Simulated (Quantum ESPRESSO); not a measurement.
## TePb (Fm-3m): phonons by level of theory

Aim: how far do the phonons of TePb (Fm-3m) hang on the functional and the potentials?

Program: Quantum ESPRESSO 7.5. Level of theory: DFT LDA, scalar-relativistic, plane waves, GBRV ultrasoft pseudopotentials. Results are calculated unless marked as measured.

**What experiment says.**

For PbTe, rocksalt (melt-grown single-crystal fragment, about 42 um across, 125 K), “Correlated local dipoles in PbTe” (2017, arxiv:1709.02863) gives, by single-crystal x-ray diffraction: lattice constant a (cubic lattice constant a at 125 K) 6.4397 ± 0.0001 Å.

For PbTe, rock salt (bulk crystal, 5 K), “Lattice Properties of PbX (X = S, Se, Te): Experimental Studies and ab initio Calculations Including Spin-Orbit Effects” (2008, arxiv:0808.3152) quotes earlier work: infrared mode (TO at Gamma) 18 cm⁻¹ [soft, strongly anharmonic mode near a ferroelectric instability].

Most raw output is cut from this account.

### Step 1. The structure

The structure is cubic, space group Fm-3m (No. 225). The conventional cell has a = 6.462 Å, b = 6.462 Å, c = 6.462 Å, α = 90.00°, β = 90.00°, γ = 90.00°. Nearest to Te lie 6 Pb at 3.23 Å. Nearest to Pb lie 6 Te at 3.23 Å. Farther neighbours and most contacts between anions are not listed.

Structure file:

```cif
data_structure
_symmetry_space_group_name_H-M 'P 1'
_symmetry_Int_Tables_number 1
_cell_length_a 4.5693
_cell_length_b 4.5693
_cell_length_c 4.5693
_cell_angle_alpha 60.000
_cell_angle_beta 60.000
_cell_angle_gamma 60.000
_cell_volume 67.46
loop_
_atom_site_label
_atom_site_type_symbol
_atom_site_fract_x
_atom_site_fract_y
_atom_site_fract_z
_atom_site_occupancy
Te1 Te 0.50000 0.50000 0.50000 1
Pb2 Pb 0.00000 0.00000 0.00000 1
```

### Step 2. A probe with smearing

Before anything dear is run, a loose run with smearing shows whether this is a metal and how far the cell is from rest.

File probe.in:

```
&control
   calculation = 'scf'
   prefix = 'x'
   outdir = './tmp'
   pseudo_dir = './pseudo'
   tprnfor = .true.
   tstress = .true.
   verbosity = 'high'
/
&system
   ibrav = 0
   nat = 2
   ntyp = 2
   ecutwfc = 40.0
   ecutrho = 240.0
   occupations = 'smearing'
   smearing = 'gaussian'
   degauss = 0.01
/
&electrons
   conv_thr = 1.0d-07
   mixing_beta = 0.7
   electron_maxstep = 100
/
ATOMIC_SPECIES
 Te    127.6000  Te.upf
 Pb    207.2000  Pb.upf
CELL_PARAMETERS angstrom
     0.000000000    3.231000000    3.231000000
     3.231000000    0.000000000    3.231000000
     3.231000000    3.231000000    0.000000000
ATOMIC_POSITIONS crystal
 Te     0.500000000   0.500000000   0.500000000
 Pb     0.000000000   0.000000000   0.000000000
K_POINTS automatic
 6 6 6 0 0 0
```

Launch:

```bash
OMP_NUM_THREADS=1 mpirun -n 4 pw.x -nk 4 -in probe.in > probe.out
```

Wall time 9 s (4 MPI ranks of Intel Xeon at 2.50GHz (Skylake/Cascade Lake), shared host).

Read from the output:

```yaml
volume_per_atom: 33.73 Å³
pressure: -1.835 GPa
gap_on_the_k_mesh: 0.6234 eV
```

A gap of 0.62 eV opens on this mesh, so the crystal is taken as an insulator; the start stands at -1.8 GPa.

### Step 3. Relaxing the cell and atoms

The relaxation runs at a cutoff a fifth above that of the response, since stress converges more slowly with the basis than frequencies do. Forces and stress are brought to rest with tight thresholds.

File relax.in:

```
&control
   calculation = 'vc-relax'
   prefix = 'x'
   outdir = './tmp'
   pseudo_dir = './pseudo'
   tprnfor = .true.
   tstress = .true.
   forc_conv_thr = 2.0d-05
   etot_conv_thr = 1.0d-07
   nstep = 40
/
&system
   ibrav = 0
   nat = 2
   ntyp = 2
   ecutwfc = 48
   ecutrho = 288.0
   occupations = 'fixed'
   nbnd = 12
/
&electrons
   conv_thr = 1.0d-11
   mixing_beta = 0.7
   electron_maxstep = 100
/
&ions
/
&cell
   press_conv_thr = 0.2
/
ATOMIC_SPECIES
 Te    127.6000  Te.upf
 Pb    207.2000  Pb.upf
CELL_PARAMETERS angstrom
     0.000000000    3.231000000    3.231000000
     3.231000000    0.000000000    3.231000000
     3.231000000    3.231000000    0.000000000
ATOMIC_POSITIONS crystal
 Te     0.500000000   0.500000000   0.500000000
 Pb     0.000000000   0.000000000   0.000000000
K_POINTS automatic
 6 6 6 0 0 0
```

Launch:

```bash
OMP_NUM_THREADS=1 mpirun -n 4 pw.x -nk 4 -in relax.in > relax.out
```

The job ended after 76 s (4 MPI ranks; 5 min of CPU time).

Step by step:

```
step  energy less that of the first step (eV)  largest force (eV/Å)  pressure (GPa)  volume (Å³)
   1                                   0.0000                0.0000           -1.87        67.46
   2                                  -0.0066                0.0000           -1.47        66.82
   3                                  -0.0134                0.0000           -0.83        65.87
   4                                  -0.0162                0.0000            0.05        64.67
   5                                  -0.0163                0.0000            0.00        64.74
   6                                  -0.0163                0.0000            0.00        64.74
   7                                  -0.0157                0.0000           -0.01        64.74
```

```
conventional cell, symmetrised  before  after  change
                         a (Å)   6.462  6.374  -1.4 %
                         b (Å)   6.462  6.374  -1.4 %
                         c (Å)   6.462  6.374  -1.4 %
              volume (Å³/atom)   33.73  32.37  -4.0 %
```

The relaxed structure:

```
CELL_PARAMETERS angstrom
0.00000 3.18694 3.18694
3.18694 0.00000 3.18694
3.18694 3.18694 0.00000
ATOMIC_POSITIONS crystal
Te 0.50000 0.50000 0.50000
Pb 0.00000 0.00000 0.00000
```

The last row of the table of steps is pw.x's closing run on a basis chosen anew for the final cell, so its energy can jump.

Numbers from this step:

| Item | Value |
| --- | --- |
| volume per atom | 32.37 Å³ |
| pressure | -0.009 GPa |
| gap on the k-mesh | 0.5301 eV |

The volume changes by -4.0 % from the cell with which this run began.

### Step 4. Ground state

Perturbation theory inherits every error of the wavefunctions, so the threshold is set near the limit of the arithmetic. With a gap, occupations are fixed, which also allows the response to an electric field.

File scf.in:

```
&control
   calculation = 'scf'
   prefix = 'x'
   outdir = './tmp'
   pseudo_dir = './pseudo'
   tprnfor = .true.
   tstress = .true.
/
&system
   ibrav = 0
   nat = 2
   ntyp = 2
   ecutwfc = 40.0
   ecutrho = 240.0
   occupations = 'fixed'
   nbnd = 12
/
&electrons
   conv_thr = 1.0d-12
   mixing_beta = 0.7
   electron_maxstep = 100
/
ATOMIC_SPECIES
 Te    127.6000  Te.upf
 Pb    207.2000  Pb.upf
CELL_PARAMETERS angstrom
     0.000000000    3.186938928    3.186938928
     3.186938928    0.000000000    3.186938928
     3.186938928    3.186938928    0.000000000
ATOMIC_POSITIONS crystal
 Te     0.500000000   0.500000000   0.500000000
 Pb     0.000000000   0.000000000   0.000000000
K_POINTS automatic
 6 6 6 0 0 0
```

Launch:

```bash
OMP_NUM_THREADS=1 mpirun -n 4 pw.x -nk 4 -in scf.in > scf.out
```

Elapsed: 15 s, on 4 MPI ranks; 57 s of CPU time.

Numbers from this step:

| Property | Result |
| --- | --- |
| pressure | 0.02 GPa |

The cell stands at 0.02 GPa, close enough for phonons.

### Step 5. Zone-centre response

At q = 0 one unit cell holds all displacements; symmetry groups them into irreducible representations that are solved one by one. The response to a field gives ε∞ and the Born charges, which polar modes need.

File ph.in:

```
phonons
&inputph
   prefix = 'x'
   outdir = './tmp'
   fildyn = 'g.dyn'
   tr2_ph = 1.0d-18
   epsil = .true.
/
0.000000000000 0.000000000000 0.000000000000
```

Launch:

```bash
OMP_NUM_THREADS=1 mpirun -n 4 ph.x -nk 4 -in ph.in > ph.out
```

The job ended after 2.5 min (4 MPI ranks).

Numbers from this step:

| Item | Value |
| --- | --- |
| miss of the charge sum rule | 0.06875 e |
| largest acoustic frequency at the zone centre before the sum rule | -4.71 cm⁻¹ |
| highest optical zone-centre mode (no LO-TO term) | 32.95 cm⁻¹ |
| lowest optical zone-centre mode | 32.95 cm⁻¹ |
| mean high-frequency dielectric constant | 39.41 |
| largest Born charge in size (third of the trace) | 5.730 e |

Born charge (rows field, columns displacement), before the sum rule (e), principal values of the symmetric part by kind of site:

```
atom  atoms with these values    low  middle   high   mean
 Te1                        1  -5.73   -5.73  -5.73  -5.73
 Pb2                        1   5.66    5.66   5.66   5.66
```

In full for Te1:

```
-5.73  0.00  0.00
 0.00 -5.73  0.00
 0.00  0.00 -5.73
```

High-frequency dielectric tensor:

```
39.41  0.00  0.00
 0.00 39.41  0.00
 0.00  0.00 39.41
```

The acoustic modes at Γ come out as far as 4.7 cm⁻¹ from zero, where they should vanish, a small numerical error; the Born charges miss their sum rule by 0.069 e, too much: mesh or cutoff is short for the field response.

### Step 6. Modes with the sum rule

A rigid shift of the crystal must cost nothing, but grids and finite bases break this; the acoustic sum rule is imposed before the matrix is diagonalised again. With Born charges the intensities follow, and the static dielectric tensor.

File dynmat.in:

```
&input
   fildyn = 'g.dyn'
   asr = 'simple'
   fileig = 'dynmat.eig'
   lperm = .true.
/
```

Launch:

```bash
dynmat.x -in dynmat.in > dynmat.out
```

Elapsed: 0.74 s, on 1 thread.

This step gave:

```
highest optical zone-centre mode (no LO-TO term) : 33.27 cm⁻¹
lowest optical zone-centre mode                  : 33.27 cm⁻¹
mean static dielectric constant                  : 321.4
```

Unit eigenvectors of the mass-weighted matrix after the sum rule; no LO-TO term. The modes at Γ (shares of kinetic energy by element, %):

```
mode  frequency (cm⁻¹)  symmetry  Te %  Pb %
   1               0.0  acoustic    38    62
   2               0.0  acoustic    38    62
   3               0.0  acoustic    38    62
   4              33.3       T1u    62    38
   5              33.3       T1u    62    38
   6              33.3       T1u    62    38
```

Displacements in mode 4 (33.3 cm⁻¹), the largest set to 1:
```
Te1  0.00  0.00  1.00
Pb2  0.00  0.00 -0.62
```

Degenerate modes summed, no LO-TO term. Lines of the infrared spectrum (strongest = 100):

```
position (cm⁻¹)  lines merged  label  IR intensity, relative
             33             3    T1u                     100
```

Static dielectric tensor (ions relaxed, fixed cell):

```
321.4   0.0   0.0
  0.0 321.4   0.0
  0.0   0.0 321.4
```

The rule also moves an optical mode by 0.3 cm⁻¹.

### Step 7. Modes along a direction of q (1 0 0)

A longitudinal polar mode sets up a macroscopic field that stiffens it; the term hangs on the direction from which q goes to zero.

File dynmat.in:

```
&input
   fildyn = 'g.dyn'
   asr = 'simple'
   fileig = 'dynmat.eig'
   q(1) = 1.0
   q(2) = 0.0
   q(3) = 0.0
/
```

Launch:

```bash
dynmat.x -in dynmat.in > dynmat.out
```

The job ended after 0.73 s (1 thread).

This step gave:

* highest mode moved by the LO-TO term: 95.03 cm⁻¹

Zone-centre frequencies as printed; negative means imaginary. Modes:

```
mode  frequency (cm⁻¹)
   1                 0
   2                 0
   3                 0
   4             33.27
   5             33.27
   6             95.03
```

The field moves one mode, from 33 to 95 cm⁻¹; the others stay.

### Step 8. Relaxing the cell and atoms, PBE, GBRV ultrasoft

Each level has its own equilibrium cell, and frequencies belong to that cell.

The potential files change with the level, under the same file names as before.

This step: DFT PBE, scalar-relativistic, plane waves, GBRV ultrasoft pseudopotentials (Quantum ESPRESSO 7.5).

relax.in: that of step 3 with these lines changed.

```diff
@@ -34,5 +34,5 @@
 CELL_PARAMETERS angstrom
-     0.000000000    3.231000000    3.231000000
-     3.231000000    0.000000000    3.231000000
-     3.231000000    3.231000000    0.000000000
+     0.000000000    3.186938928    3.186938928
+     3.186938928    0.000000000    3.186938928
+     3.186938928    3.186938928    0.000000000
 ATOMIC_POSITIONS crystal
```

Launch:

```bash
OMP_NUM_THREADS=1 mpirun -n 4 pw.x -nk 4 -in relax.in > relax.out
```

Elapsed: 91 s, on 4 MPI ranks; 5.9 min of CPU time.

Step by step:

```
step  energy less that of the first step (eV)  largest force (eV/Å)  pressure (GPa)  volume (Å³)
   1                                   0.0000                0.0000            4.12        64.74
   2                                  -0.0303                0.0000            2.98        66.11
   3                                  -0.0532                0.0000            1.84        67.64
   4                                  -0.0689                0.0000            0.35        69.98
   5                                  -0.0696                0.0000            0.03        70.55
   6                                  -0.0696                0.0000            0.00        70.60
   7                                  -0.0696                0.0000            0.00        70.60
   8                                  -0.0710                0.0000            0.00        70.60
```

```
conventional cell, symmetrised  before  after  change
                         a (Å)   6.374  6.561  +2.9 %
                         b (Å)   6.374  6.561  +2.9 %
                         c (Å)   6.374  6.561  +2.9 %
              volume (Å³/atom)   32.37  35.30  +9.1 %
```

The relaxed structure:

```
Te Pb
1.0
     0.00000    3.28038    3.28038
     3.28038    0.00000    3.28038
     3.28038    3.28038    0.00000
Te Pb
1 1
Direct
  0.50000 0.50000 0.50000
  0.00000 0.00000 0.00000
```

Read from the output:

| Property | Result |
| --- | --- |
| volume per atom | 35.30 Å³ |
| pressure | 0.004 GPa |
| gap on the k-mesh | 0.8007 eV |

The volume changes by +9.1 % from the cell with which this run began.

### Step 9. Self-consistent run for the response, PBE, GBRV ultrasoft

scf.in: that of step 4 with these lines changed.

```diff
@@ -26,5 +26,5 @@
 CELL_PARAMETERS angstrom
-     0.000000000    3.186938928    3.186938928
-     3.186938928    0.000000000    3.186938928
-     3.186938928    3.186938928    0.000000000
+     0.000000000    3.280382648    3.280382648
+     3.280382648    0.000000000    3.280382648
+     3.280382648    3.280382648    0.000000000
 ATOMIC_POSITIONS crystal
```

Launch:

```bash
OMP_NUM_THREADS=1 mpirun -n 4 pw.x -nk 4 -in scf.in > scf.out
```

Run time: 15 s. Hardware: 4 MPI ranks; 58 s of CPU time.

Read from the output:

```
pressure          : 0.033 GPa
gap on the k-mesh : 0.8008 eV
```

### Step 10. Linear response at Γ, PBE, GBRV ultrasoft

It starts from a fresh copy of the ground state of step 9.

ph.in is that of step 5.

Launch:

```bash
OMP_NUM_THREADS=1 mpirun -n 4 ph.x -nk 4 -in ph.in > ph.out
```

Run time: 3 min. Hardware: 4 MPI ranks.

Numbers from this step:

```
miss of the charge sum rule                                       : 0.002590 e
largest acoustic frequency at the zone centre before the sum rule : -0.59 cm⁻¹
highest optical zone-centre mode (no LO-TO term)                  : 4.57 cm⁻¹
lowest optical zone-centre mode                                   : 4.57 cm⁻¹
mean high-frequency dielectric constant                           : 27.78
largest Born charge in size (third of the trace)                  : 5.614 e
```

Born charge (rows field, columns displacement), before the sum rule (e), principal values of the symmetric part by kind of site:

```
atom  atoms with these values    low  middle   high   mean
 Te1                        1  -5.61   -5.61  -5.61  -5.61
 Pb2                        1   5.61    5.61   5.61   5.61
```

In full for Te1:

```
-5.61  0.00  0.00
 0.00 -5.61  0.00
 0.00  0.00 -5.61
```

The acoustic modes at Γ come out as far as 0.6 cm⁻¹ from zero, where they should vanish, a small numerical error; the Born charges miss their sum rule by 0.0026 e, which is good.

### Step 11. Modes with the sum rule, PBE, GBRV ultrasoft

File dynmat.in:

```
&input
   fildyn = 'g.dyn'
   asr = 'simple'
   fileig = 'dynmat.eig'
   lperm = .true.
/
```

Launch:

```bash
dynmat.x -in dynmat.in > dynmat.out
```

Wall time 0.76 s (1 thread).

Numbers from this step:

| Quantity | Value |
| --- | --- |
| highest optical zone-centre mode (no LO-TO term) | 4.61 cm⁻¹ |
| lowest optical zone-centre mode | 4.61 cm⁻¹ |

Unit eigenvectors of the mass-weighted matrix after the sum rule; no LO-TO term. The modes at Γ (shares of kinetic energy by element, %):

```
mode  frequency (cm⁻¹)  symmetry  Te %  Pb %
   1               0.0  acoustic    38    62
   2               0.0  acoustic    38    62
   3               0.0  acoustic    38    62
   4               4.6       T1u    62    38
   5               4.6       T1u    62    38
   6               4.6       T1u    62    38
```

With PBE and GBRV ultrasoft the highest optical mode lies at 5 cm⁻¹, -86.1 % from the first level, in a cell 9.1 % larger.

### Step 12. A frozen mode, PBE, GBRV ultrasoft

The atoms are moved along one mode, by 0.015 Å at most in any Cartesian component, and the restoring forces give its frequency without the response code: a check of the response kernel of this functional.

frozen.in, as its differences from scf.in of step 9:

```diff
@@ -6,3 +6,2 @@
    tprnfor = .true.
-   tstress = .true.
 /
@@ -18,3 +17,3 @@
 &electrons
-   conv_thr = 1.0d-12
+   conv_thr = 1.0d-11
    mixing_beta = 0.7
@@ -30,4 +29,4 @@
 ATOMIC_POSITIONS crystal
- Te     0.500000000   0.500000000   0.500000000
- Pb     0.000000000   0.000000000   0.000000000
+ Te     0.502603778   0.496669901   0.501968860
+ Pb    -0.001603550   0.002050772  -0.001212651
 K_POINTS automatic
```

Launch:

```bash
OMP_NUM_THREADS=1 mpirun -n 4 pw.x -nk 4 -in frozen.in > frozen.out
```

It took 41 s on 4 MPI ranks; 2.6 min of CPU time.

Read from the output:

* gap on the k-mesh: 0.8025 eV
* frequency from the forces: 7.5 cm⁻¹
* frequency from linear response: 4.6 cm⁻¹

The forces give 7.5 cm⁻¹ against 4.6 cm⁻¹ from linear response after the sum rule.

### Step 13. The LO-TO splitting (0 0 1)

File dynmat.in:

```
&input
   fildyn = 'g.dyn'
   asr = 'simple'
   fileig = 'dynmat.eig'
   q(1) = 0.0
   q(2) = 0.0
   q(3) = 1.0
/
```

Launch:

```bash
dynmat.x -in dynmat.in > dynmat.out
```

It took 0.76 s on 1 thread.

This step gave:

```
highest mode moved by the LO-TO term : 100.2 cm⁻¹
```

Zone-centre frequencies as printed; negative means imaginary. Modes:

```
mode  frequency (cm⁻¹)
   1                 0
   2                 0
   3                 0
   4              4.61
   5              4.61
   6             100.2
```

The field moves one mode, from 5 to 100 cm⁻¹; the others stay.

### Step 14. Relaxation, PBEsol, GBRV ultrasoft

The potential files change with the level, under the same file names as before.

This step: DFT PBEsol, scalar-relativistic, plane waves, GBRV ultrasoft pseudopotentials (Quantum ESPRESSO 7.5).

relax.in: that of step 8 with these lines changed.

```diff
@@ -41,2 +41,2 @@
 K_POINTS automatic
- 6 6 6 0 0 0
+ 8 8 8 0 0 0
```

Launch:

```bash
OMP_NUM_THREADS=1 mpirun -n 4 pw.x -nk 4 -in relax.in > relax.out
```

Run time: 2.3 min. Hardware: 4 MPI ranks; 8.9 min of CPU time.

The steps of the relaxation:

```
step  energy less that of the first step (eV)  largest force (eV/Å)  pressure (GPa)  volume (Å³)
   1                                   0.0000                0.0000            1.38        64.74
   2                                  -0.0034                0.0000            1.02        65.19
   3                                  -0.0060                0.0000            0.64        65.70
   4                                  -0.0078                0.0000            0.10        66.46
   5                                  -0.0079                0.0000            0.00        66.60
   6                                  -0.0079                0.0000            0.00        66.61
   7                                  -0.0083                0.0000            0.01        66.61
```

```
conventional cell, symmetrised  before  after  change
                         a (Å)   6.374  6.435  +1.0 %
                         b (Å)   6.374  6.435  +1.0 %
                         c (Å)   6.374  6.435  +1.0 %
              volume (Å³/atom)   32.37  33.30  +2.9 %
```

The relaxed structure:

```
CELL_PARAMETERS angstrom
0.00000 3.21731 3.21731
3.21731 0.00000 3.21731
3.21731 3.21731 0.00000
ATOMIC_POSITIONS crystal
Te 0.50000 0.50000 0.50000
Pb 0.00000 0.00000 0.00000
```

Read from the output:

- volume per atom: 33.30 Å³
- pressure: 0.005 GPa
- gap on the k-mesh: 0.6103 eV

The volume changes by +2.9 % from the cell with which this run began.

### Step 15. Self-consistent run for the response, PBEsol, GBRV ultrasoft

scf.in: that of step 9 with these lines changed.

```diff
@@ -26,5 +26,5 @@
 CELL_PARAMETERS angstrom
-     0.000000000    3.280382648    3.280382648
-     3.280382648    0.000000000    3.280382648
-     3.280382648    3.280382648    0.000000000
+     0.000000000    3.217305733    3.217305733
+     3.217305733    0.000000000    3.217305733
+     3.217305733    3.217305733    0.000000000
 ATOMIC_POSITIONS crystal
```

Launch:

```bash
OMP_NUM_THREADS=1 mpirun -n 4 pw.x -nk 4 -in scf.in > scf.out
```

Run time: 16 s. Hardware: 4 MPI ranks.

Read from the output:

```
pressure          : 0.04300 GPa
gap on the k-mesh : 0.6100 eV
```

[end of part 1 of 2]

[Host names and launcher messages were left out of these logs when they were recorded.]

[Logs are printed without paths, hosts, clocks, repeated set-up lines and the standing remarks that a program may print on its own settings, such as how far it seeks lower states.]

[Hosts, paths, dates, database ids (printed as entryN), source tags and the programs' standing remarks are cut or masked in the printed files.]
